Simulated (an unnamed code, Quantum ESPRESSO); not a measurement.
# RbCdF3 (Pm-3m): modes at Γ and the response to a field, part 3 of 3

Aim: the zone-centre modes of RbCdF3 (Pm-3m).

Quantum ESPRESSO 7.5; DFT LDA, scalar-relativistic, plane waves, GBRV ultrasoft pseudopotentials.

So far, mean static dielectric tensor (ions relaxed, fixed cell): step 6 (modes with the sum rule) 19.8. The relaxed cell has a = 4.336 Å (conventional setting).

### Step 8. Sum rules set otherwise (asr no)

Without the rule the raw error of the acoustic modes shows.

The input, dynmat.in:

```
 &input
    fildyn='g.dyn',
    asr='no',
    fileig='dynmat.eig',
    lperm=.true.,
 /
```

Run with:

```bash
$ dynmat.x -in dynmat.in > dynmat.out
```

What it wrote:

```text
[banner, memory and clock lines left out]
Program DYNMAT v.7.5

     Reading Dynamical Matrix from file g.dyn
     ...Force constants read
     ...epsilon and Z* read
     A direction for q was not specified:TO-LO splitting will be absent

     Polarizability (A^3 units)
     multiply by 0.662818 for Clausius-Mossotti correction
         9.902917    0.000000    0.000000
         0.000000    9.902917    0.000000
         0.000000    0.000000    9.902917

     IR activities are in (D/A)^2/amu units

# mode   [cm-1]    [THz]      IR
    1     -8.81   -0.2642    0.0005
    2     -8.81   -0.2642    0.0005
    3     -8.81   -0.2642    0.0005
    4     55.41    1.6612    1.6390
    5     55.41    1.6612    1.6390
    6     55.41    1.6612    1.6390
    7     55.62    1.6673    0.0000
    8     55.62    1.6673    0.0000
    9     55.62    1.6673    0.0000
   10    112.66    3.3774    1.6698
   11    112.66    3.3774    1.6698
   12    112.66    3.3774    1.6698
   13    456.23   13.6776    3.9624
   14    456.23   13.6776    3.9624
   15    456.23   13.6776    3.9624

Electronic dielectric permittivity tensor (relative, adimensional)
         2.526127    0.000000    0.000000
         0.000000    2.526127    0.000000
         0.000000    0.000000    2.526127

 ... with zone-center polar mode contributions
        20.427687    0.000000    0.000000
         0.000000   20.427687   -0.000000
         0.000000   -0.000000   20.427687

[end of the log left out, with the tail of the file of modes that dynmat.x writes under the same name]
```

Numbers from this step:

* highest optical zone-centre mode (no LO-TO term): 456.2 cm⁻¹
* lowest optical zone-centre mode: 55.41 cm⁻¹
* mean static dielectric constant: 20.43

Zone-centre frequencies as printed; negative means imaginary. Modes:

| mode | frequency (cm⁻¹) |
| --- | --- |
| 1 | -8.81 |
| 2 | -8.81 |
| 3 | -8.81 |
| 4 | 55.41 |
| 5 | 55.41 |
| 6 | 55.41 |
| 7 | 55.62 |
| 8 | 55.62 |
| 9 | 55.62 |
| 10 | 112.7 |
| 11 | 112.7 |
| 12 | 112.7 |
| 13 | 456.2 |
| 14 | 456.2 |
| 15 | 456.2 |

Against the first rule no mode moves by more than 8.9 cm⁻¹.

### Step 9. The LO-TO splitting (1 0 0)

A longitudinal polar mode sets up a macroscopic field that stiffens it; the term hangs on the direction from which q goes to zero.

The input, dynmat.in:

```
 &input
    fildyn='g.dyn',
    asr='simple',
    fileig='dynmat.eig',
    q(1)=1.0,
    q(2)=0.0,
    q(3)=0.0,
 /
```

Run with:

```bash
$ dynmat.x -in dynmat.in > dynmat.out
```

What it wrote:

```text
[banner, memory and clock lines left out]
Program DYNMAT v.7.5

     Reading Dynamical Matrix from file g.dyn
     ...Force constants read
     ...epsilon and Z* read

     Polarizability (A^3 units)
     multiply by 0.662818 for Clausius-Mossotti correction
         9.902917    0.000000    0.000000
         0.000000    9.902917    0.000000
         0.000000    0.000000    9.902917

     IR activities are in (D/A)^2/amu units

# mode   [cm-1]    [THz]      IR
    1     -0.00   -0.0000    0.0000
    2      0.00    0.0000    0.0000
    3      0.00    0.0000    0.0000
    4     56.32    1.6883    1.6160
    5     56.32    1.6883    1.6160
    6     57.63    1.7276    0.0000
    7     57.63    1.7276    0.0000
    8     57.63    1.7276    0.0000
    9     84.22    2.5248    0.0595
   10    113.28    3.3961    1.6982
   11    113.28    3.3961    1.6982
   12    191.38    5.7375    2.0377
   13    456.44   13.6838    3.9647
   14    456.44   13.6838    3.9647
   15    505.95   15.1681    5.1817

[end of the log left out, with the tail of the file of modes that dynmat.x writes under the same name]
```

Read from the output:

```yaml
highest_mode_moved_by_the_lo_to_term: 505.9 cm⁻¹
```

Zone-centre frequencies as printed; negative means imaginary. Modes:

| mode | frequency (cm⁻¹) |
| --- | --- |
| 1 | 0 |
| 2 | 0 |
| 3 | 0 |
| 4 | 56.32 |
| 5 | 56.32 |
| 6 | 57.63 |
| 7 | 57.63 |
| 8 | 57.63 |
| 9 | 84.22 |
| 10 | 113.3 |
| 11 | 113.3 |
| 12 | 191.4 |
| 13 | 456.4 |
| 14 | 456.4 |
| 15 | 505.9 |

The field moves 3 modes; the highest of them now lies at 506 cm⁻¹, where the highest that moved away lay at 456.

### Step 10. A second program

The same cell goes through another code, with its own cutoff. The potentials differ. Its k mesh is centred on Γ.

This step: DFT LDA, scalar-relativistic, plane waves, PseudoDojo norm-conserving pseudopotentials (unnamed code).

The input, input.yaml:

```yaml
crystal:
  lattice:
    - [4.33638157, 0.0, 0.0]
    - [0.0, 4.33638157, 0.0]
    - [0.0, 0.0, 4.33638157]
  atoms:
    - { symbol: Rb, position: [0.0, 0.0, 0.0] }
    - { symbol: Cd, position: [0.5, 0.5, 0.5] }
    - { symbol: F, position: [0.0, 0.5, 0.5] }
    - { symbol: F, position: [0.5, 0.0, 0.5] }
    - { symbol: F, position: [0.5, 0.5, 0.0] }
kpoints:
  mp_grid: { grid: [4, 4, 4] }
hamiltonian:
  xc: lda
  pseudopotentials: { kind: nc, accuracy: standard }
scf:
  occupations: { method: fixed }
output:
  eigenvalues: true
phonons:
  method: dfpt
  dielectric: true
  rigid_motions: translations
```

Run with:

```bash
$ dft run input.yaml --threads 4 --pin off --max-ram 8192MiB --backend cpu --events-out ev --progress --plain --runs-dir out
```

What it wrote:

```text
Engine: dft, x86_64-unknown-linux-gnu
Pseudopotentials: kind: nc
Pseudopotential: Rb, nc, valence charge 9, recommended cutoff 571.439111 eV (normal), Rb.nc.paw (PseudoDojo's, or run here from an input of PseudoDojo's; its table is named by hamiltonian.pseudopotentials.accuracy)
Pseudopotential: Cd, nc, valence charge 20, recommended cutoff 1387.780699 eV (normal), Cd.nc.paw (PseudoDojo's, or run here from an input of PseudoDojo's; its table is named by hamiltonian.pseudopotentials.accuracy)
Pseudopotential: F, nc, valence charge 7, recommended cutoff 1142.878222 eV (normal), F.nc.paw (PseudoDojo's, or run here from an input of PseudoDojo's; its table is named by hamiltonian.pseudopotentials.accuracy)
Functional definition: SPW92
  exchange = slater_x
  correlation = pw_c
Crystal: 5 atoms, lattice volume = 81.542 Å³
Basis set: ecut = 1387.780699 eV, 9627 PW (Γ), exchange–correlation on 108×108×108 points (8 copies of the dense FFT grid, shifted against one another)
Bands: 30, of which v1, the nominal top of the filled ones, is band 25 counted from 1 (24 counted from 0)
Symmetry: 48 space group operations
k-points: 30 of 64 (irreducible under 2 space group operations, time reversal used)
Non-local potential: Rb, projectors of the file, l = 0: 2, l = 1: 2, l = 2: 2
Non-local potential: Cd, projectors of the file, l = 0: 2, l = 1: 2, l = 2: 2
Non-local potential: F, projectors of the file, l = 0: 2, l = 1: 2, l = 2: 1
Initial density: superposition of atomic densities (chi_scale 0.1, normalization cell, long waves kept (reshape's long-wave potential 0.00 eV rms))
Initial wavefunctions: pseudopotential atomic-orbital guess
Functional: x = slater, c = lda
SCF iter   1: F=—  HF=-7528.342030 eV  |F-HF|=—  |Δ(HF+E_count)|=         —  Δρ=2.12e-1  dr2=2.95e1  ethr=3.10e-3  ⟨swp⟩=5.1  Hψ=3919  notcnv=0  defer=66
preconditioner: auto → Resta (q_TF=auto, 2.515 Å⁻¹)  ε∞=4.0  [insulator: Δε(μ)=1.086 eV  Ē_g=14.998 eV  n_scr=26 (ndim 8)  ℏωp=26.0 eV  f_vac=0.028  ε∞_Penn≈4.0]
SCF iter   2: F=—  HF=-7519.691721 eV  |F-HF|=—  |Δ(HF+E_count)|=    8.65e0  Δρ=5.65e-2  dr2=1.67e0  ethr=3.10e-3  ⟨swp⟩=4.6  Hψ=2656  notcnv=0  defer=78
SCF iter   3: F=—  HF=-7519.134472 eV  |F-HF|=—  |Δ(HF+E_count)|=   5.57e-1  Δρ=2.12e-2  dr2=3.75e-1  ethr=3.10e-3  ⟨swp⟩=3.0  Hψ=1805  notcnv=0  defer=83
SCF iter   4: F=—  HF=-7518.990396 eV  |F-HF|=—  |Δ(HF+E_count)|=   1.44e-1  Δρ=1.03e-2  dr2=1.03e-1  ethr=7.51e-4  ⟨swp⟩=2.6  Hψ=1618  notcnv=0  defer=83
SCF iter   5: F=—  HF=-7518.947644 eV  |F-HF|=—  |Δ(HF+E_count)|=   4.28e-2  Δρ=2.08e-3  dr2=5.35e-3  ethr=2.06e-4  ⟨swp⟩=2.7  Hψ=1774  notcnv=0  defer=83
SCF iter   6: F=—  HF=-7518.945875 eV  |F-HF|=—  |Δ(HF+E_count)|=   1.77e-3  Δρ=6.06e-4  dr2=2.00e-4  ethr=1.07e-5  ⟨swp⟩=2.7  Hψ=1720  notcnv=0  defer=84
SCF iter   7: F=—  HF=-7518.945791 eV  |F-HF|=—  |Δ(HF+E_count)|=   8.40e-5  Δρ=5.30e-5  dr2=3.83e-6  ethr=4.01e-7  ⟨swp⟩=2.0  Hψ=1460  notcnv=0  defer=83
SCF iter   8: F=—  HF=-7518.946192 eV  |F-HF|=—  |Δ(HF+E_count)|=   4.01e-4  Δρ=2.43e-5  dr2=3.21e-7  ethr=7.65e-9  ⟨swp⟩=2.5  Hψ=1594  notcnv=0  defer=73
SCF iter   9: F=—  HF=-7518.946192 eV  |F-HF|=—  |Δ(HF+E_count)|=   7.85e-8  Δρ=2.25e-6  dr2=4.41e-9  ethr=6.42e-10  ⟨swp⟩=2.1  Hψ=1500  notcnv=0  defer=74
SCF iter  10: F=—  HF=-7518.946192 eV  |F-HF|=—  |Δ(HF+E_count)|=   1.02e-9  Δρ=8.42e-7  dr2=2.27e-10  ethr=8.83e-12  ⟨swp⟩=2.1  Hψ=1534  notcnv=0  defer=74
SCF iter  11: F=-7518.946192 eV  HF=-7518.946192 eV  |F-HF|=5.46e-12  |Δ(HF+E_count)|=  2.64e-11  Δρ=7.10e-8  dr2=4.10e-12  ethr=1.00e-12  ⟨swp⟩=14.8  Hψ=6970  notcnv=0
SCF 1 converged in 11 iterations: F = -7518.946192 eV  dr2 = 4.10e-12
DFPT response loops at Γ: preconditioner auto → none (the input reference at scf.mixing.eps_inf says where Resta's filter doesn't serve); β = 0.50; Broyden in place of MSR1
── the response to a field inside a basis, on 4×4×4 k-points: an SCF that follows is theirs, and a resumed run solves both again ──
Bands: 26, of which v1, the nominal top of the filled ones, is band 25 counted from 1 (24 counted from 0)
k-points: 4 of 64
Initial density: handed on by an earlier stage of this run
Initial wavefunctions: pseudopotential atomic-orbital guess (no wavefunctions were taken with the density)
Eigensolver: Dense (4 Hₖ)
SCF iter   1: F=—  HF=-7518.921673 eV  |F-HF|=—  |Δ(HF+E_count)|=         —  Δρ=3.35e-4  dr2=7.46e-6  ethr=1.00e-1
preconditioner: auto → Resta (q_TF=auto, 2.515 Å⁻¹)  ε∞=5.1  [insulator: Δε(μ)=4.135 eV  Ē_g=13.153 eV  n_scr=26 (ndim 8)  ℏωp=26.6 eV  f_vac=0.070  ε∞_Penn≈5.1]
SCF iter   2: F=—  HF=-7518.921679 eV  |F-HF|=—  |Δ(HF+E_count)|=   5.78e-6  Δρ=1.71e-4  dr2=1.98e-6  ethr=1.49e-8
SCF iter   3: F=—  HF=-7518.921681 eV  |F-HF|=—  |Δ(HF+E_count)|=   2.35e-6  Δρ=2.52e-5  dr2=1.76e-7  ethr=3.97e-9
SCF iter   4: F=-7518.921681 eV  HF=-7518.921681 eV  |F-HF|=1.20e-9  |Δ(HF+E_count)|=   2.05e-8  Δρ=3.61e-6  dr2=5.26e-9  ethr=3.52e-10
SCF 1 converged in 4 iterations: F = -7518.921681 eV  dr2 = 5.26e-9
DFPT response loops at Γ: mixed as the last ones told, above
SCF converged after 11 iterations
Free energy (F): -7518.946192 eV
Harris-Foulkes:  -7518.946192 eV  (|F-HF|=5.46e-12)
Internal energy: -7518.946192 eV  (E = F + TS)
E sigma→0 (E₀):  -7518.946192 eV
Fermi energy:    4.969527 eV
--- Per-component energies (eV) ---
  E_band       = -623.865427
  E_kinetic    = 3194.907420
  E_local      = -7654.637378  (includes V_loc(G=0)·N_el)
  E_nonlocal   = -151.721080
  E_hartree    = 2603.461989
  E_xc         = -1289.473843
  E_vxc        = -1219.338332  (∫ρ·V_xc dr)
  E_ewald      = -4221.483300
  E_smearing   = -0.000000  (= −TS)
  E_closure    = -0.000000  (closes the sum)
  Σ components = -7518.946192   (vs F -7518.946192, Δ=0.00e0)
--- Band table (eV; the first three rows and the last of 30) ---
  k-point 0: bands = [... 21 lower, 2.9013, 3.0685, 3.0685, 3.0685, 7.9452, 12.6763, 12.6763, 13.8448, ... 1 higher]
  k-point 1: bands = [... 21 lower, 2.9145, 2.9720, 3.1207, 3.1207, 9.0061, 12.8624, 13.1001, 14.3218, ... 1 higher]
  k-point 2: bands = [... 21 lower, 2.8830, 3.1872, 3.2248, 3.2248, 10.6858, 11.9060, 13.5722, 14.9403, ... 1 higher]
  k-point 29: bands = [... 21 lower, 3.3603, 3.3603, 4.9695, 4.9695, 12.2724, 12.2724, 12.2724, 13.7649, ... 1 higher]
--- Phonons (Γ-DFPT): 4 representative perturbations + reference, on 30 of 64 k-points (Σ response iterations 13) ---
  k mesh reduced under 2 symmetry operations, with k and −k counted as one. Each operation leaves every solved perturbation unchanged. A smaller set is not considered because the run solves the response to a homogeneous field
  ASR residual: 1.476e-4 → 0.000e0 eV/Å²; symmetrization residual: 1.133e-5 eV/Å²
  ASR residual per site (eV/Å²): 1.38e-5 1.48e-4 5.86e-6 5.86e-6 5.86e-6
  Γ frequencies (cm⁻¹): 0.00 0.00 0.00 57.03 57.03 57.03 65.27 65.27 65.27 117.22 117.22 117.22 446.62 446.62 446.62
  ε∞ (high-frequency dielectric tensor):
        2.521011     0.000000     0.000000
        0.000000     2.521011     0.000000
        0.000000     0.000000     2.521011
  ε⁰ (static dielectric tensor: ions relaxed, cell fixed):
       18.819910     0.000000    -0.000000
        0.000000    18.819910     0.000000
       -0.000000     0.000000    18.819910
  ε⁰ − ε∞ (ionic part):
       16.298899     0.000000    -0.000000
        0.000000    16.298899     0.000000
       -0.000000     0.000000    16.298899
  softest optical mode at Γ: 57.03 cm⁻¹; the repairs (sum rule, projections) moved no ω² at Γ by more than (1.67 cm⁻¹)²
  Born effective charges Z* (e; rows j = field, columns β = displacement):
    site 0:
         1.24627    0.00000   -0.00000
        -0.00000    1.24627    0.00000
         0.00000    0.00000    1.24627
    site 1:
         2.35148    0.00000   -0.00000
        -0.00000    2.35148    0.00000
         0.00000    0.00000    2.35148
    site 2:
        -1.75314   -0.00000   -0.00000
        -0.00000   -0.92231    0.00000
        -0.00000    0.00000   -0.92231
    site 3:
        -0.92231   -0.00000    0.00000
         0.00000   -1.75314    0.00000
         0.00000    0.00000   -0.92231
    site 4:
        -0.92231    0.00000   -0.00000
         0.00000   -0.92231    0.00000
         0.00000    0.00000   -1.75314
  Z* charge neutrality: 1.437e-3 e pre-enforcement
  solved inside a basis spanned on kpoints, on 4×4×4 k-points, its susceptibility summed on 8×8×8: ε∞ is read to err by 4.7e-3, Z* by 2.3e-2 e (field_mesh: kpoints solves on kpoints); Z* is corrected for what the basis lacks
  optical modes at Γ without the LO–TO term, one row a degenerate level:
      ω (cm⁻¹)  modes    IR ((D/Å)²/amu)
         57.03      3             4.5945
         65.27      3             0.0000
        117.22      3             5.4505
        446.62      3            12.0121
  optical modes at Γ + LO–TO along q̂ = [1.0000, 0.0000, 0.0000]:
      ω (cm⁻¹)  modes    IR ((D/Å)²/amu)
         57.03      2             3.0630
         65.27      3             0.0000
         84.56      1             0.0651
        117.22      2             3.6337
        193.70      1             1.9889
        446.62      2             8.0081
        498.08      1             5.2983
  optical modes at Γ + LO–TO along q̂ = [0.0000, 1.0000, 0.0000]:
      ω (cm⁻¹)  modes    IR ((D/Å)²/amu)
         57.03      2             3.0630
         65.27      3             0.0000
         84.56      1             0.0651
        117.22      2             3.6337
        193.70      1             1.9889
        446.62      2             8.0081
        498.08      1             5.2983
  optical modes at Γ + LO–TO along q̂ = [0.0000, 0.0000, 1.0000]:
      ω (cm⁻¹)  modes    IR ((D/Å)²/amu)
         57.03      2             3.0630
         65.27      3             0.0000
         84.56      1             0.0651
        117.22      2             3.6337
        193.70      1             1.9889
        446.62      2             8.0081
        498.08      1             5.2983
```

Wall time 63 s (4 threads); peak memory 2 GiB; 3.8 min of CPU time.

Numbers from this step:

```yaml
gap_on_the_k_mesh: 2.976 eV
sum_rule_residual_before_enforcement: 1.48e-4 eV/Å²
miss_of_the_charge_sum_rule: 0.001437 e
estimated_error_of_the_dielectric_tensor: 0.004699
estimated_error_of_the_born_charges: 0.02268 e
highest_optical_zone_centre_mode_no_lo_to_term: 446.6 cm⁻¹
lowest_optical_zone_centre_mode: 57.03 cm⁻¹
mean_high_frequency_dielectric_constant: 2.521
largest_born_charge_in_size_third_of_the_trace: 2.352 e
mean_static_dielectric_constant: 18.82
highest_mode_moved_by_the_lo_to_term: 498.1 cm⁻¹
```

Transverse modes. Lines of the infrared spectrum (strongest = 100):

| position (cm⁻¹) | label | IR intensity ((D/Å)²/amu), degenerate modes summed, relative |
| --- | --- | --- |
| 57 | T1u | 38 |
| 65 | T2u | 0.0 |
| 117 | T1u | 45 |
| 447 | T1u | 100 |

### Step 11. The two compared: QE GBRV and the unnamed code, PseudoDojo

Numbers from this step:

- root-mean-square difference: 6.54 cm⁻¹
- largest difference: 9.82 cm⁻¹

The 12 of 12 modes that differ most. Frequencies side by side:

| q (reciprocal lattice) | mode | QE GBRV (cm⁻¹) | unnamed code, PseudoDojo (cm⁻¹) |
| --- | --- | --- | --- |
| 0 0 0 | 4 | 56.32 | 57.03 |
| 0 0 0 | 5 | 56.32 | 57.03 |
| 0 0 0 | 6 | 56.32 | 57.03 |
| 0 0 0 | 7 | 57.63 | 65.27 |
| 0 0 0 | 8 | 57.63 | 65.27 |
| 0 0 0 | 9 | 57.63 | 65.27 |
| 0 0 0 | 10 | 113.3 | 117.2 |
| 0 0 0 | 11 | 113.3 | 117.2 |
| 0 0 0 | 12 | 113.3 | 117.2 |
| 0 0 0 | 13 | 456.4 | 446.6 |
| 0 0 0 | 14 | 456.4 | 446.6 |
| 0 0 0 | 15 | 456.4 | 446.6 |

The two runs side by side. Further quantities:

| quantity | QE GBRV | unnamed code, PseudoDojo |
| --- | --- | --- |
| mean ε∞ | 2.526 | 2.521 |
| largest Born charge in size (e; the first before, the second after the charge sum rule) | 2.344 | 2.352 |

At the zone centre the largest difference (acoustic modes at Γ apart) is 2 % of the highest mode.

### Step 12. Summary of results

- space group after relaxation: Pm-3m
- volume per atom: 16.3 Å³
- gap on the k-mesh: 2.86 eV
- highest optical zone-centre mode (no LO-TO term): 456.4 cm⁻¹
- lowest optical zone-centre mode: 56.3 cm⁻¹
- highest mode moved by the LO-TO term: 505.9 cm⁻¹
- mean high-frequency dielectric constant: 2.53
- largest Born charge in size (third of the trace): 2.34 e
- mean static dielectric constant: 19.8
- imaginary optical modes at the zone centre (no q mesh in this session): none
- largest difference from the unnamed code, PseudoDojo: 9.82 cm⁻¹

What this shows: At the LDA level the optical modes of RbCdF3 (Pm-3m) at the zone centre (no LO-TO term) run from 56 to 456 cm⁻¹. Along the directions run, the highest mode that the macroscopic field moves lies at 506 cm⁻¹. Lattice motion raises the mean dielectric constant from 2.526 to 19.81. Of the 12 optical modes, 9 are infrared active alone and 3 are silent. QE GBRV and the unnamed code, PseudoDojo differ by 6.5 cm⁻¹ in the root mean square and by 9.8 cm⁻¹ at most, 2.2 % of the highest mode compared (acoustic modes at Γ left out); the two use different potentials, and the cell was not relaxed for the second set. These are harmonic frequencies at zero temperature: anharmonic shifts and linewidths and thermal expansion are left out. The LDA runs differ in the fit of the correlation energy, Perdew-Zunger in some and Perdew-Wang in others. The structure comes from a database and need not be the phase that is stable at ambient conditions.

[Host names and launcher messages were left out of these logs when they were recorded.]

[Logs are printed without paths, hosts, clocks, repeated set-up lines and the standing remarks that a program may print on its own settings, such as how far it seeks lower states.]

[Hosts, paths, dates, database ids (printed as entryN), source tags and the programs' standing remarks are cut or masked in the printed files.]
